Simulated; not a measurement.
# Charge state 0 of Nb_Sn in SnO2 (P4_2/mnm), part 2 of 2

Wanted: the geometry of Nb_Sn at charge 0 in SnO2 (P4_2/mnm), and the states that it brings. We take a cell of 72 host atoms with 1 Sn taken out and 1 Nb put in.

Plane-wave PAW DFT, r2SCAN; relaxation and single points of a defect supercell.

So far: Set-up; Relaxation, r2SCAN.

### Step 3. Levels and charges at this geometry

Level of this step: plane-wave PAW DFT, r2SCAN; single point of a neutral defect supercell on the structure relaxed with r2SCAN; PAW set soft_1.

The relaxed structure is kept and the sampling changed to a 2×2×2 shifted mesh. This run also reports how far each state near the gap is spread, and the spin density at the nuclei.

The sampling is now a 2×2×2 shifted mesh.

q0_M1.point/input.yaml

```yaml
crystal:
  checkpoint: "../q0_M1.relax.run"
  host: checkpoint
basis:
  ecutwfc: 500
  xc_grid: 2
hamiltonian:
  xc: r2scan
  pseudopotentials: { kind: paw, paw: { folder: soft_1 } }
kpoints:
  mp_grid: { grid: [2, 2, 2], shift: [0.5, 0.5, 0.5] }
magnetization:
  spin_polarized: true
  initial_magnetization: 1
  spin_locking: { lock_magnetization: hard }
scf:
  occupations: { method: fermi_dirac, width: 0.01 }
  max_iter: 100
output:
  forces: true
  eigenvalues: true
  charged_corrections:
    epsilon: [4.6, 4.6, 4.91]
    static_epsilon: [13.48, 13.48, 10.42]
    defect_position: [0.5, 0.5, 0.666667]
  eigenstates: { localisation: true }
  populations: true
  efg: {}
checkpoint:
  read: "../q0_M1.relax.run"
  write: "../q0_M1.point.run"
  compress: false
  write_wavefunctions: false
  write_every: 100000
```

Command:

```sh
$ dft run input.yaml --threads 4 --pin off --max-ram 15073MiB --backend cpu --events-out ev --progress --plain --runs-dir out
```

Numbers of over 12 decimals in the logs are rounded to 6 here.

The program printed:

```text
[...]
crystal.checkpoint: the structure is that of <dir>, a `relax` run, at its step 5: its result, under r2scan at a charge of 0 e; 72 atoms read, 0 with a starting moment; crystal.structure_sha256 for this input is
Nb, Sn: output.efg is read without spin–orbit coupling, which moves field gradients at and beside such atoms by some per cent and up to a factor of two; PAW files take it under magnetization.noncollinear and magnetization.spin_orbit
[...]
Crystal: 72 atoms, lattice volume = 869.415 Å³
Basis set: ecut = 500 eV, 22119 PW (Γ), exchange–correlation on 144×144×144 points (8 copies of the dense FFT grid, shifted against one another)
Bands: 384, of which v1, the nominal top of the filled ones, is band 312 counted from 1 (311 counted from 0)
Symmetry: 1 space group operations
[...]
k-points: 4 of 8 (time reversal used)
[...]
Stability of the state it starts from, as read at its close in the collinear treatment: not read, because the mixer in use, unlike msr1, does not test its closes by its own steps (another_mixer); its run was given moments
Starting moments: Σ|m| = 1 μB on 72 of 72 sites; this step starts from the density that it was given
[...]
SCF iter   7: F=-170758.284453 eV  HF=-170758.284453 eV  |F-HF|=1.63e-8  |Δ(HF+E_count)|=   5.07e-8  Δρ=2.11e-6 (↑2.11e-6 ↓2.11e-6)  dr2=9.46e-8  dr2_τ=1.55e-9  dr2_m=7.53e-10  M=1.000 μB ∫|m|=1.148 μB  ethr=1.61e-11  ⟨swp⟩=8.0  Hψ=11234  notcnv=0
SCF 1 converged in 7 iterations: F = -170758.284453 eV  dr2 = 9.46e-8
[...]
this state was not tested for a lower state beside it, because the mixer in use, unlike msr1, does not test its closes by its own steps (another_mixer; see scf.mixing.algorithm and scf.lower_state_search)
SCF converged after 7 iterations
Magnetization: 1.0000 μB (312.0000 up, 311.0000 down)
Absolute magnetization: 1.1513 μB (∫|ρ↑−ρ↓|, with the PAW one-centre terms)
[...]
Per-site moments (μB) at R_I (Å): [(0.000642517, 0.848956), (0.000367987, 0.847736), (0.000691664, 0.848968), [... 69 left out ...]
Free energy (F): -170758.284453 eV
[...]
Internal energy: -170758.284453 eV  (E = F + TS)
E sigma→0 (E₀):  -170758.284453 eV
Entropy (-TS):   -0.000000 eV (-0.000 meV/atom)
Fermi energy:    11.733563 (↑ 11.735962, ↓ 10.344675) eV
[...]
--- Forces (eV/Å), atoms counted from 1 ---
  atom   1  Sn    -0.00118087    -0.00050360    -0.00224912
  atom   2  Sn    -0.00021069     0.00007878     0.00840905
  [... 15 atoms left out ...]
  atom  18  O      0.00716661     0.00678526     0.00038968
  [... 9 atoms left out ...]
  atom  28  O     -0.00046054    -0.00559866     0.02748659
  [... 5 atoms left out ...]
  atom  34  O      0.00560966     0.00156859    -0.02846541
  [... 1 atom left out ...]
  atom  36  O     -0.00605313    -0.00516431     0.00079487
  [... 8 atoms left out ...]
  atom  45  O     -0.00587971    -0.00057730     0.02751897
  [... 5 atoms left out ...]
  atom  51  O      0.00084662     0.00590233    -0.02750212
  [... 4 atoms left out ...]
  atom  56  Sn    -0.00088747    -0.00081035     0.02688358
  [... 5 atoms left out ...]
  atom  62  Sn     0.00033841     0.00067773    -0.02632483
  [... 5 atoms left out ...]
  atom  68  Nb    -0.00042440    -0.00014981     0.00011433
  [... 2 atoms left out ...]
  atom  71  O     -0.00648258    -0.00695710     0.00049768
  [... 1 atom left out ...]
  max |Σ_I F_I| component: 7.84e-4 eV/Å
--- PAW observables at the nuclei: V_zz in 10²¹ V/m², potentials from the cell's mean, atoms counted from 1 ---
  [... 34 lines on atoms farther from the defect left out ...]
  atom  18  O  V_zz =    -7.087264   η = 0.4706   by run symmetry: allowed
            electrostatic potential = -626.872342 V   contact ρ = 2155.610111 e/Å³   contact ρ_s (e/Å³): all electrons -0.023124, valence -0.041663
  [... 18 lines on atoms farther from the defect left out ...]
  atom  28  O  V_zz =    -6.608340   η = 0.8381   by run symmetry: allowed
[...]
atom  34  O  V_zz =    -6.608132   η = 0.8381   by run symmetry: allowed
[...]
atom  36  O  V_zz =   -10.524438   η = 0.1155   by run symmetry: allowed
[...]
atom  45  O  V_zz =    -6.608261   η = 0.8380   by run symmetry: allowed
[...]
atom  51  O  V_zz =    -6.607696   η = 0.8381   by run symmetry: allowed
[...]
atom  56  Sn V_zz =    -5.075666   η = 0.7694   by run symmetry: allowed
[...]
atom  62  Sn V_zz =    -5.072688   η = 0.7714   by run symmetry: allowed
[...]
atom  68  Nb V_zz =    +9.819521   η = 0.9057   by run symmetry: allowed
[...]
atom  71  O  V_zz =    -7.084410   η = 0.4702   by run symmetry: allowed
[...]
--- Band table (eV; the first three rows and the last of 8) ---
[...]
[... further k-points left out ...]
--- Löwdin populations: 72 sites ---
  site symbol       q [e]    m [muB]
     0     Sn     12.1438     0.0020
     1     Sn     12.1439     0.0011
  [... 15 atoms left out ...]
    17      O      6.7925    -0.0116
  [... 9 atoms left out ...]
    27      O      6.7974    -0.0080
  [... 5 atoms left out ...]
    33      O      6.7974    -0.0080
  [... 1 atom left out ...]
    35      O      6.8625     0.0010
  [... 8 atoms left out ...]
    44      O      6.7974    -0.0080
  [... 5 atoms left out ...]
    50      O      6.7974    -0.0080
  [... 4 atoms left out ...]
    55     Sn     12.1681     0.0407
  [... 5 atoms left out ...]
    61     Sn     12.1681     0.0407
  [... 5 atoms left out ...]
    67     Nb     11.4663     0.8755
  [... 2 atoms left out ...]
    70      O      6.7924    -0.0116
  [... 1 atom left out ...]
  spilling = 0.004999 (of n_electrons = 623.000000)
```

Elapsed: 6.2 min, on 4 threads of Arm Neoverse V2, shared host; peak memory 8.1 GiB.

Under r2SCAN at a 2×2×2 shifted mesh the largest force component on this structure is 0.03 eV/Å.

States next to the filling edge at the first k-point, on the run's own zero (eigenstates.tsv). The participation number counts the atoms that a state is spread over, of 72; bands count from 0.

```
spin  band  energy (eV)  occupation  participation  largest share on  share
down   305        8.335        1.00           35.0               O72   0.05
down   306        8.347        1.00           38.6               O24   0.04
down   307        8.429        1.00           32.5               O59   0.06
down   308        8.443        1.00           34.0               O29   0.04
down   309        8.456        1.00           46.3               O33   0.03
down   310        8.778        1.00           48.7               O21   0.02
down   311       11.909        0.00           68.5               Sn1   0.02
down   312       13.238        0.00            9.9              Nb68   0.30
down   313       13.298        0.00            4.5              Nb68   0.46
down   314       13.304        0.00           45.9              Nb68   0.06
down   315       13.698        0.00           24.0              Nb68   0.17
  up   306        8.347        1.00           38.8               O24   0.04
  up   307        8.430        1.00           33.1               O59   0.06
  up   308        8.442        1.00           34.1               O29   0.04
  up   309        8.457        1.00           47.6               O27   0.03
  up   310        8.779        1.00           48.8               O21   0.02
  up   311       11.568        1.00            2.3              Nb68   0.65
  up   312       11.901        0.00           68.9               Sn1   0.02
  up   313       12.941        0.00            2.9              Nb68   0.57
  up   314       13.169        0.00            4.4              Nb68   0.46
  up   315       13.412        0.00           16.8              Nb68   0.22
  up   316       13.509        0.00           48.9              Sn14   0.05
```

Under r2SCAN at the first k-point of a 2×2×2 shifted mesh, the highest filled state is spin up, spread over 2 of 72 atoms, and the lowest empty one, 0.33 eV above it, is spin up, spread over 69 of 72 atoms.

Valence electrons by atom (Löwdin), nearest atoms first, with the excess over far atoms of the same element, which can also hold differences between inequivalent host sites (the log counts sites from 0):

```
atom  distance from the centre (Å)  electrons  excess
Nb68                          0.00     11.466       -
 O71                          2.03      6.792  -0.071
 O18                          2.03      6.792  -0.071
 O28                          2.06      6.797  -0.066
 O34                          2.06      6.797  -0.066
 O45                          2.06      6.797  -0.066
 O51                          2.06      6.797  -0.066
Sn62                          3.21     12.168   0.024
```

The largest moments in the atoms' spheres: Nb68 0.45, Sn62 0.01, Sn56 0.01, O71 -0.01, O18 -0.01, O39 0.01 μB.

Isotropic hyperfine couplings from the contact spin densities (Fermi contact term with core polarisation, no dipolar part), the largest:

```
atom  isotope  distance from the centre (Å)  contact spin density (e/Å³)  A (MHz)
Sn56    119Sn                          3.21                         6.88  -1709.2
Sn62    119Sn                          3.21                         6.88  -1709.2
Sn25    119Sn                          3.72                         1.32   -328.1
Sn31    119Sn                          3.72                         1.32   -328.0
Sn49    119Sn                          3.72                         1.32   -328.0
Sn43    119Sn                          3.72                         1.32   -328.0
Nb68     93Nb                          0.00                        -1.47   -238.5
 Sn1    119Sn                          5.87                        0.361    -89.6
Sn55    119Sn                          5.86                        0.360    -89.5
 Sn8    119Sn                          7.45                        0.233    -58.0
```

From the caveats of place-levels on the r2SCAN run of this state at a 2×2×2 shifted mesh, each cut to its opening words:

- charge 0 (1 μB): a band-filling correction moves a carrier to the host's band edge, which changes its energy by -0.667 eV
- charge 0 (1 μB): flagged: stability check not made

### Step 4. Results

```yaml
charge: 0
total_moment: 1.00 μB, locked in the input
energy_gained_in_the_first_finished_relaxation_of_this_state_as_set_up: 1.82 eV, from the randomly displaced start
largest_displacement_from_the_ideal_sites: 0.03 Å
neighbours_of_nb68: O 2.03, O 2.03, O 2.06, O 2.06, O 2.06, O 2.06 Å
move_of_nb68_off_its_site: 0.00 Å
highest_filled_state_at_the_first_k_point: spin up, spread over 2 of 72 atoms
lowest_empty_state_at_the_first_k_point: 0.33 eV above it, spin up, spread over 69 of 72 atoms
```

What this shows: At charge 0 the cell relaxes by 1.82 eV from its start (a figure that depends in part on that start) in its first finished relaxation; after the last one (r2SCAN) atoms stand up to 0.03 Å from the ideal sites; at the first k-point the highest filled state is spread over 2 of 72 atoms and the lowest empty one lies 0.33 eV above it. place-levels (r2SCAN) holds charge 0 at 1 μB, and puts (+1/0) at 1.82 eV (with band filling) (no change of the lowest state) and (0/−1) at 1.81 eV (with band filling) (no change of the lowest state) above the valence top, with a gap of 1.80 eV. The energy fell by 1.817 eV from the randomly displaced start; against the sites as typed, O18 ends farthest off, by 0.03 Å, once the mean shift is taken out. Under r2SCAN at a 2×2×2 shifted mesh, the place-levels run that reads this state adds a band-filling term of -0.67 eV, which it does where it finds carriers beyond a band edge of the host. Limits: r2SCAN makes the gap too small and tends to spread out bound carriers; spin–orbit coupling, which can matter with heavy atoms, is left out.

[Logs are printed without paths, hosts, clocks, repeated set-up lines and the standing remarks that a program may print on its own settings, such as how far it seeks lower states.]

[Hosts, paths, dates, database ids (printed as entryN), source tags and the programs' standing remarks are cut or masked in the printed files.]

[A defect's name tells the site on which it was built; relaxed atoms can leave that site.]

[For some hosts the program warned that the k-mesh of the response run may be too coarse for force constants and the static dielectric constant; such warnings are not shown here.]
